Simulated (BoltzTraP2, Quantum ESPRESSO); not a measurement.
## ZnSe (Stilleite): deformation potentials from strained cells

What does a small strain do to the gap and valleys of ZnSe (Stilleite)?

Program: Quantum ESPRESSO 7.5. Level of theory: DFT LDA, scalar-relativistic, plane waves, PseudoDojo norm-conserving pseudopotentials. Results are calculated unless marked as measured.

### Step 1. The structure

It takes space group F-43m (No. 216, cubic). Conventional cell: a = 5.668 Å, b = 5.668 Å, c = 5.668 Å, α = 90.00°, β = 90.00°, γ = 90.00°. Zn has 4 Se at 2.45 Å nearest. Nearest to Se lie 4 Zn at 2.45 Å. Farther neighbours and most contacts between anions are not listed.

As a file:

```cif
data_structure
_symmetry_space_group_name_H-M 'P 1'
_symmetry_Int_Tables_number 1
_cell_length_a 4.0076
_cell_length_b 4.0076
_cell_length_c 4.0076
_cell_angle_alpha 60.000
_cell_angle_beta 60.000
_cell_angle_gamma 60.000
_cell_volume 45.51
loop_
_atom_site_label
_atom_site_type_symbol
_atom_site_fract_x
_atom_site_fract_y
_atom_site_fract_z
_atom_site_occupancy
Zn1 Zn 0.00000 0.00000 0.00000 1
Se2 Se 0.75000 0.75000 0.75000 1
```

### Step 2. Ground state

The self-consistent density of the unstrained cell, on which its band runs build.

File scf.in:

```
&control
   calculation = 'scf'
   prefix = 'x'
   outdir = './tmp'
   pseudo_dir = './pseudo'
   tprnfor = .true.
   tstress = .true.
/
&system
   ibrav = 0
   nat = 2
   ntyp = 2
   ecutwfc = 86.0
   occupations = 'fixed'
   nbnd = 20
/
&electrons
   conv_thr = 1.0d-12
   mixing_beta = 0.7
   electron_maxstep = 100
/
ATOMIC_SPECIES
 Zn     65.3800  Zn.upf
 Se     78.9710  Se.upf
CELL_PARAMETERS angstrom
     0.000000000    2.833800000    2.833800000
     2.833800000    0.000000000    2.833800000
     2.833800000    2.833800000    0.000000000
ATOMIC_POSITIONS crystal
 Zn     0.000000000   0.000000000   0.000000000
 Se     0.750000000   0.750000000   0.750000000
K_POINTS automatic
 8 8 8 0 0 0
```

Run with:

```console
$ OMP_NUM_THREADS=1 mpirun -n 8 pw.x -nk 8 -in scf.in > scf.out
```

The program printed:

```text
Program PWSCF v.7.5

     This program is part of the open-source Quantum ESPRESSO suite
     for quantum simulation of materials; please cite
         "P. Giannozzi et al., J. Phys.:Condens. Matter 21 395502 (2009);
         "P. Giannozzi et al., J. Phys.:Condens. Matter 29 465901 (2017);
         "P. Giannozzi et al., J. Chem. Phys. 152 154105 (2020);
     in publications or presentations arising from this work. More details at

     Message from routine setup:
[...]
Total force =     0.000000     Total SCF correction =     0.000000

     Computing stress (Cartesian axis) and pressure

          total   stress  (Ry/bohr**3)                   (kbar)     P=      -35.05
  -0.00023826   0.00000000  -0.00000000          -35.05        0.00       -0.00
   0.00000000  -0.00023826  -0.00000000            0.00      -35.05       -0.00
  -0.00000000  -0.00000000  -0.00023826           -0.00       -0.00      -35.05

     Writing all to output data dir ./tmp/x.save/ :
     XML data file, charge density, pseudopotentials, collected wavefunctions

   JOB DONE.
[key lines of the parts left out:]
!    total energy              =    -660.30199036 Ry
convergence has been achieved in  11 iterations
```

Run time: 8 s. Hardware: 8 MPI ranks of Arm Neoverse V1, shared host; peak memory 0.08 GiB; 63 s of CPU time.

Numbers from this step:

```yaml
free_energy: -8983.8662 eV
energy_per_atom: -4491.9331 eV
volume_per_atom: 22.76 Å³
pressure: -3.505 GPa
gap_on_the_ground_state_mesh: 1.030 eV
```

At this level the gap is 1.03 eV on the k-mesh of the self-consistent run, which can miss the band edges.

### Step 3. Effective masses

Central differences along 13 directions give the curvature at each extremum. Two step lengths are used, which the caption names.

File bands.in:

```
&control
  verbosity = 'high'
   calculation = 'bands'
   prefix = 'x'
   outdir = './tmp'
   pseudo_dir = './pseudo'
/
&system
  nbnd = 26
   ibrav = 0
   nat = 2
   ntyp = 2
   ecutwfc = 86.0
   occupations = 'fixed'
/
&electrons
  diago_full_acc = .true.
  diago_thr_init = 1.0d-9
   conv_thr = 1.0d-12
   mixing_beta = 0.7
   electron_maxstep = 100
/
ATOMIC_SPECIES
 Zn     65.3800  Zn.upf
 Se     78.9710  Se.upf
CELL_PARAMETERS angstrom
     0.000000000    2.833800000    2.833800000
     2.833800000    0.000000000    2.833800000
     2.833800000    2.833800000    0.000000000
ATOMIC_POSITIONS crystal
 Zn     0.000000000   0.000000000   0.000000000
 Se     0.750000000   0.750000000   0.750000000
K_POINTS crystal
 106
   0.000000000  0.000000000  0.000000000 1
   0.000000000  0.003608106  0.003608106 1
   0.003608106  0.000000000  0.003608106 1
   0.003608106  0.003608106  0.000000000 1
   0.002551316  0.002551316  0.005102633 1
  -0.002551316  0.002551316  0.000000000 1
   0.002551316  0.005102633  0.002551316 1
  -0.002551316  0.000000000  0.002551316 1
      [... 98 more points cut here ...]
```

Run with:

```console
$ OMP_NUM_THREADS=1 mpirun -n 8 pw.x -nk 8 -in bands.in > bands.out
```

The program printed:

```text
[banner, memory and clock lines left out]
Program PWSCF v.7.5

     Atomic positions and unit cell read from directory:
     ./tmp/x.save/

     Message from routine setup:
     using ibrav=0 with symmetry is DISCOURAGED, use correct ibrav instead

     G-vector sticks info

     bravais-lattice index     =            0
     lattice parameter (alat)  =       7.5733  a.u.
     unit-cell volume          =     307.1384 (a.u.)^3
     number of atoms/cell      =            2
     number of atomic types    =            2
     number of electrons       =        36.00
[...]
k = 0.0051-0.0000 0.0000 (  4111 PWs)   bands (ev):

[...]
19.5827  20.9623

          k =-0.0000 0.0051 0.0000 (  4111 PWs)   bands (ev):

[...]
19.5827  20.9623

          k = 0.0000-0.0000 0.0051 (  4111 PWs)   bands (ev):

[...]
19.5827  20.9623

     [... levels at further points cut ...]
          k = 0.0110-0.0110-0.0110 (  4111 PWs)   bands (ev):

[...]
-38.9937  -5.2527   1.4175   1.4177   1.4177   1.7785   1.7785   8.0198
     8.0636   8.0636   9.1382  13.7823  13.7913  13.7913  17.7323  19.5521
    19.5521  20.9418

     XML data file, pseudopotentials, collected wavefunctions
```

The job ended after 15 s (8 MPI ranks; peak memory 0.09 GiB).

This step gave:

```
gap                             : 1.030 eV
least direct gap at the extrema : 1.030 eV
```

Principal masses from central differences at 0.008 and 0.03 1/Å; none where several bands meet, where no mass tensor could be fitted or where the gap at the point is too small for a parabola; 0.04 and 0.08 1/Å away from Γ, where the plane-wave count jumps with k. Band extrema:

```csv
band,point,k1,k2,k3,valleys in the zone,degeneracy,E - E_VBM (eV),direct gap there (eV),m1 (m_e),m2 (m_e),m3 (m_e),DOS mass of one valley (m_e),conductivity mass (m_e),non-parabolicity (1/eV)
conduction,Γ,0,0,0,1,1,1.03,1.03,0.0784,0.0784,0.0784,0.0784,0.0784,0.98
valence,Γ,0,0,0,1,3,0,1.03,-,-,-,-,-,-
```

The refined gap is 1.030 eV, within a few meV of the value on the ground-state mesh. The valence top is threefold here, which spin–orbit coupling would split.

### Step 4. Ground state of the strained cell: uniform, +1 %

Uniform scaling of the cell gives the volume potentials and the stiffness against it.

The cell differs from the one that the last finished run ended in (a 4.008 → 4.048 Å, b 4.008 → 4.048 Å, c 4.008 → 4.048 Å).

Changes to scf.in since step 2:

```diff
@@ -17,3 +17,3 @@
 &electrons
-   conv_thr = 1.0d-12
+   conv_thr = 1.0d-10
    mixing_beta = 0.7
@@ -25,5 +25,5 @@
 CELL_PARAMETERS angstrom
-     0.000000000    2.833800000    2.833800000
-     2.833800000    0.000000000    2.833800000
-     2.833800000    2.833800000    0.000000000
+     0.000000000    2.862138000    2.862138000
+     2.862138000    0.000000000    2.862138000
+     2.862138000    2.862138000    0.000000000
 ATOMIC_POSITIONS crystal
@@ -32,2 +32,2 @@
 K_POINTS automatic
- 8 8 8 0 0 0
+ 6 6 6 0 0 0
```

Run with:

```console
$ OMP_NUM_THREADS=1 mpirun -n 8 pw.x -nk 8 -in scf.in > scf.out
```

The program printed:

```text
[banner, memory and clock lines left out]
Program PWSCF v.7.5

     Message from routine setup:
     using ibrav=0 with symmetry is DISCOURAGED, use correct ibrav instead

     G-vector sticks info

     bravais-lattice index     =            0
     lattice parameter (alat)  =       7.6490  a.u.
     unit-cell volume          =     316.4450 (a.u.)^3
     number of atoms/cell      =            2
     number of atomic types    =            2
     number of electrons       =        36.00
[...]
atom    2 type  2   force =     0.00000000    0.00000000    0.00000000

     Total force =     0.000000     Total SCF correction =     0.000000

     Computing stress (Cartesian axis) and pressure

          total   stress  (Ry/bohr**3)                   (kbar)     P=      -50.52
  -0.00034341   0.00000000   0.00000000          -50.52        0.00        0.00
   0.00000000  -0.00034341  -0.00000000            0.00      -50.52       -0.00
  -0.00000000  -0.00000000  -0.00034341           -0.00       -0.00      -50.52

     XML data file, charge density, pseudopotentials, collected wavefunctions
[key lines of the parts left out:]
!    total energy              =    -660.29882947 Ry
convergence has been achieved in   9 iterations
```

Wall time 4.1 s (8 MPI ranks); peak memory 0.28 GiB.

The run ends at a pressure of -5.05 GPa.

### Step 5. Strained cell: uniform, +1 %

The levels at the band extrema in this cell.

File bands.in:

```
&control
  verbosity = 'high'
   calculation = 'bands'
   prefix = 'x'
   outdir = './tmp'
   pseudo_dir = './pseudo'
/
&system
  nbnd = 26
   ibrav = 0
   nat = 2
   ntyp = 2
   ecutwfc = 86.0
   occupations = 'fixed'
/
&electrons
  diago_full_acc = .true.
  diago_thr_init = 1.0d-9
   conv_thr = 1.0d-10
   mixing_beta = 0.7
   electron_maxstep = 100
/
ATOMIC_SPECIES
 Zn     65.3800  Zn.upf
 Se     78.9710  Se.upf
CELL_PARAMETERS angstrom
     0.000000000    2.862138000    2.862138000
     2.862138000    0.000000000    2.862138000
     2.862138000    2.862138000    0.000000000
ATOMIC_POSITIONS crystal
 Zn     0.000000000   0.000000000   0.000000000
 Se     0.750000000   0.750000000   0.750000000
K_POINTS crystal
 2
   0.000000000  0.000000000  0.000000000 1
   0.000000000  0.000000000  0.000000000 1
```

Run with:

```console
$ OMP_NUM_THREADS=1 mpirun -n 8 pw.x -nk 8 -in bands.in > bands.out
```

The program printed:

```text
[banner, memory and clock lines left out]
Program PWSCF v.7.5

     Atomic positions and unit cell read from directory:
     ./tmp/x.save/

     Message from routine setup:
     using ibrav=0 with symmetry is DISCOURAGED, use correct ibrav instead

     Message from routine divide_et_impera:
     suboptimal parallelization: some nodes have no k-points

     G-vector sticks info

     bravais-lattice index     =            0
     lattice parameter (alat)  =       7.6490  a.u.
     unit-cell volume          =     316.4450 (a.u.)^3
     number of atoms/cell      =            2
[...]
k = 0.0000 0.0000 0.0000 (  4279 PWs)   bands (ev):

  -116.7910 -71.4088 -71.4088 -71.4088 -39.3775 -39.3775 -39.3775 -39.3730
   -39.3730  -5.5129   1.0689   1.0689   1.0689   1.4029   1.4029   7.6212
     7.6212   7.6212   8.5317  13.3442  13.3442  13.3442  17.1459  19.0678
    19.0678  20.4392

          k = 0.0000 0.0000 0.0000 (  4279 PWs)   bands (ev):

  -116.7910 -71.4088 -71.4088 -71.4088 -39.3775 -39.3775 -39.3775 -39.3730
   -39.3730  -5.5129   1.0689   1.0689   1.0689   1.4029   1.4029   7.6212
     7.6212   7.6212   8.5317  13.3442  13.3442  13.3442  17.1459  19.0678
    19.0678  20.4392

     XML data file, pseudopotentials, collected wavefunctions
```

The job ended after 1.6 s (8 MPI ranks; peak memory 0.28 GiB).

From the highest filled level of the list; bands 1 to 18 are filled. Levels at the listed points:

```csv
k1,k2,k3,band 16 (eV),band 17 (eV),band 18 (eV),band 19 (eV),band 20 (eV),band 21 (eV)
0,0,0,0,0,0,0.9105,5.723,5.723
0,0,0,0,0,0,0.9105,5.723,5.723
```

### Step 6. Ground state of the strained cell: uniform, -1 %

The same strain reversed: the difference of the two runs gives the linear term.

The cell differs from the one that the last finished run ended in (a 4.048 → 3.968 Å, b 4.048 → 3.968 Å, c 4.048 → 3.968 Å).

Changes to scf.in since step 4:

```diff
@@ -25,5 +25,5 @@
 CELL_PARAMETERS angstrom
-     0.000000000    2.862138000    2.862138000
-     2.862138000    0.000000000    2.862138000
-     2.862138000    2.862138000    0.000000000
+     0.000000000    2.805462000    2.805462000
+     2.805462000    0.000000000    2.805462000
+     2.805462000    2.805462000    0.000000000
 ATOMIC_POSITIONS crystal
```

Run with:

```console
$ OMP_NUM_THREADS=1 mpirun -n 8 pw.x -nk 8 -in scf.in > scf.out
```

The program printed:

```text
[banner, memory and clock lines left out]
Program PWSCF v.7.5

     Message from routine setup:
     using ibrav=0 with symmetry is DISCOURAGED, use correct ibrav instead

     G-vector sticks info

     bravais-lattice index     =            0
     lattice parameter (alat)  =       7.4975  a.u.
     unit-cell volume          =     298.0161 (a.u.)^3
     number of atoms/cell      =            2
     number of atomic types    =            2
     number of electrons       =        36.00
[...]
atom    2 type  2   force =     0.00000000    0.00000000    0.00000000

     Total force =     0.000000     Total SCF correction =     0.000000

     Computing stress (Cartesian axis) and pressure

          total   stress  (Ry/bohr**3)                   (kbar)     P=      -16.31
  -0.00011087  -0.00000000  -0.00000000          -16.31       -0.00       -0.00
  -0.00000000  -0.00011087  -0.00000000           -0.00      -16.31       -0.00
  -0.00000000  -0.00000000  -0.00011087           -0.00       -0.00      -16.31

     XML data file, charge density, pseudopotentials, collected wavefunctions
[key lines of the parts left out:]
!    total energy              =    -660.30313848 Ry
convergence has been achieved in   8 iterations
```

Elapsed: 3.7 s, on 8 MPI ranks; peak memory 0.28 GiB.

The run ends at a pressure of -1.63 GPa.

### Step 7. Strained cell: uniform, -1 %

Changes to bands.in since step 5:

```diff
@@ -26,5 +26,5 @@
 CELL_PARAMETERS angstrom
-     0.000000000    2.862138000    2.862138000
-     2.862138000    0.000000000    2.862138000
-     2.862138000    2.862138000    0.000000000
+     0.000000000    2.805462000    2.805462000
+     2.805462000    0.000000000    2.805462000
+     2.805462000    2.805462000    0.000000000
 ATOMIC_POSITIONS crystal
```

Run with:

```console
$ OMP_NUM_THREADS=1 mpirun -n 8 pw.x -nk 8 -in bands.in > bands.out
```

The program printed:

```text
[banner, memory and clock lines left out]
Program PWSCF v.7.5

     Atomic positions and unit cell read from directory:
     ./tmp/x.save/

     Message from routine setup:
     using ibrav=0 with symmetry is DISCOURAGED, use correct ibrav instead

     Message from routine divide_et_impera:
     suboptimal parallelization: some nodes have no k-points

     G-vector sticks info

     bravais-lattice index     =            0
     lattice parameter (alat)  =       7.4975  a.u.
     unit-cell volume          =     298.0161 (a.u.)^3
     number of atoms/cell      =            2
[...]
k = 0.0000 0.0000 0.0000 (  4015 PWs)   bands (ev):

  -116.0114 -70.6332 -70.6332 -70.6332 -38.5894 -38.5894 -38.5894 -38.5833
   -38.5833  -4.9785   1.7750   1.7750   1.7750   2.1637   2.1637   8.5391
     8.5391   8.5391   9.6883  14.2475  14.2475  14.2475  18.3045  20.1200
    20.1200  21.5033

          k = 0.0000 0.0000 0.0000 (  4015 PWs)   bands (ev):

  -116.0114 -70.6332 -70.6332 -70.6332 -38.5894 -38.5894 -38.5894 -38.5833
   -38.5833  -4.9785   1.7750   1.7750   1.7750   2.1637   2.1637   8.5391
     8.5391   8.5391   9.6883  14.2475  14.2475  14.2475  18.3045  20.1200
    20.1200  21.5033

     XML data file, pseudopotentials, collected wavefunctions
```

The job ended after 1.5 s (8 MPI ranks; peak memory 0.28 GiB).

From the highest filled level of the list; bands 1 to 18 are filled. Levels at the listed points:

```csv
k1,k2,k3,band 16 (eV),band 17 (eV),band 18 (eV),band 19 (eV),band 20 (eV),band 21 (eV)
0,0,0,0,0,0,1.149,5.708,5.708
0,0,0,0,0,0,1.149,5.708,5.708
```

### Step 8. Ground state of the strained cell: along z, +1 %

A stretch along z lowers the symmetry: it can split degenerate edges and shift valleys on the z axis against those on x and y.

The cell differs from the one that the last finished run ended in (a 3.968 → 4.028 Å, b 3.968 → 4.028 Å, c 3.968 → 4.008 Å, γ 60.0 → 59.7°).

Changes to scf.in since step 6:

```diff
@@ -25,5 +25,5 @@
 CELL_PARAMETERS angstrom
-     0.000000000    2.805462000    2.805462000
-     2.805462000    0.000000000    2.805462000
-     2.805462000    2.805462000    0.000000000
+     0.000000000    2.833800000    2.862138000
+     2.833800000    0.000000000    2.862138000
+     2.833800000    2.833800000    0.000000000
 ATOMIC_POSITIONS crystal
```

Run with:

```console
$ OMP_NUM_THREADS=1 mpirun -n 8 pw.x -nk 8 -in scf.in > scf.out
```

The program printed:

```text
[banner, memory and clock lines left out]
Program PWSCF v.7.5

     Message from routine setup:
     using ibrav=0 with symmetry is DISCOURAGED, use correct ibrav instead

     G-vector sticks info

     bravais-lattice index     =            0
     lattice parameter (alat)  =       7.6112  a.u.
     unit-cell volume          =     310.2098 (a.u.)^3
     number of atoms/cell      =            2
     number of atomic types    =            2
     number of electrons       =        36.00
[...]
atom    2 type  2   force =    -0.00000000    0.00000000   -0.00000000

     Total force =     0.000000     Total SCF correction =     0.000000

     Computing stress (Cartesian axis) and pressure

          total   stress  (Ry/bohr**3)                   (kbar)     P=      -40.34
  -0.00026443   0.00000000   0.00000000          -38.90        0.00        0.00
   0.00000000  -0.00026443  -0.00000000            0.00      -38.90       -0.00
   0.00000000  -0.00000000  -0.00029384            0.00       -0.00      -43.23

     XML data file, charge density, pseudopotentials, collected wavefunctions
[key lines of the parts left out:]
!    total energy              =    -660.30072631 Ry
convergence has been achieved in   9 iterations
```

It took 7 s on 8 MPI ranks; peak memory 0.28 GiB.

The run ends at a pressure of -4.03 GPa.

### Step 9. Strained cell: along z, +1 %

Changes to bands.in since step 7:

```diff
@@ -26,5 +26,5 @@
 CELL_PARAMETERS angstrom
-     0.000000000    2.805462000    2.805462000
-     2.805462000    0.000000000    2.805462000
-     2.805462000    2.805462000    0.000000000
+     0.000000000    2.833800000    2.862138000
+     2.833800000    0.000000000    2.862138000
+     2.833800000    2.833800000    0.000000000
 ATOMIC_POSITIONS crystal
```

Run with:

```console
$ OMP_NUM_THREADS=1 mpirun -n 8 pw.x -nk 8 -in bands.in > bands.out
```

The program printed:

```text
[banner, memory and clock lines left out]
Program PWSCF v.7.5

     Atomic positions and unit cell read from directory:
     ./tmp/x.save/

     Message from routine setup:
     using ibrav=0 with symmetry is DISCOURAGED, use correct ibrav instead

     Message from routine divide_et_impera:
     suboptimal parallelization: some nodes have no k-points

     G-vector sticks info

     bravais-lattice index     =            0
     lattice parameter (alat)  =       7.6112  a.u.
     unit-cell volume          =     310.2098 (a.u.)^3
     number of atoms/cell      =            2
[...]
k = 0.0000 0.0000 0.0000 (  4207 PWs)   bands (ev):

  -116.5361 -71.1556 -71.1556 -71.1540 -39.1216 -39.1216 -39.1192 -39.1174
   -39.1143  -5.3380   1.2980   1.3016   1.3016   1.6504   1.6533   7.8937
     7.9311   7.9311   8.9066  13.6372  13.6372  13.6424  17.5231  19.3163
    19.5013  20.6345

          k = 0.0000 0.0000 0.0000 (  4207 PWs)   bands (ev):

  -116.5361 -71.1556 -71.1556 -71.1540 -39.1216 -39.1216 -39.1192 -39.1174
   -39.1143  -5.3380   1.2980   1.3016   1.3016   1.6504   1.6533   7.8937
     7.9311   7.9311   8.9066  13.6372  13.6372  13.6424  17.5231  19.3163
    19.5013  20.6345

     XML data file, pseudopotentials, collected wavefunctions
```

The job ended after 1.7 s (8 MPI ranks; peak memory 0.28 GiB).

From the highest filled level of the list; bands 1 to 18 are filled. Levels at the listed points:

```csv
k1,k2,k3,band 16 (eV),band 17 (eV),band 18 (eV),band 19 (eV),band 20 (eV),band 21 (eV)
0,0,0,-0.0375,0,0,0.9755,5.706,5.706
0,0,0,-0.0375,0,0,0.9755,5.706,5.706
```

[end of part 1 of 2]

[Launcher and loader lines and one remark on files are left out of these logs.]

[Logs are printed without paths, hosts, clocks, repeated set-up lines and the standing remarks that a program may print on its own settings, such as how far it seeks lower states.]

[Hosts, paths, dates, database ids (printed as entryN), source tags and the programs' standing remarks are cut or masked in the printed files.]
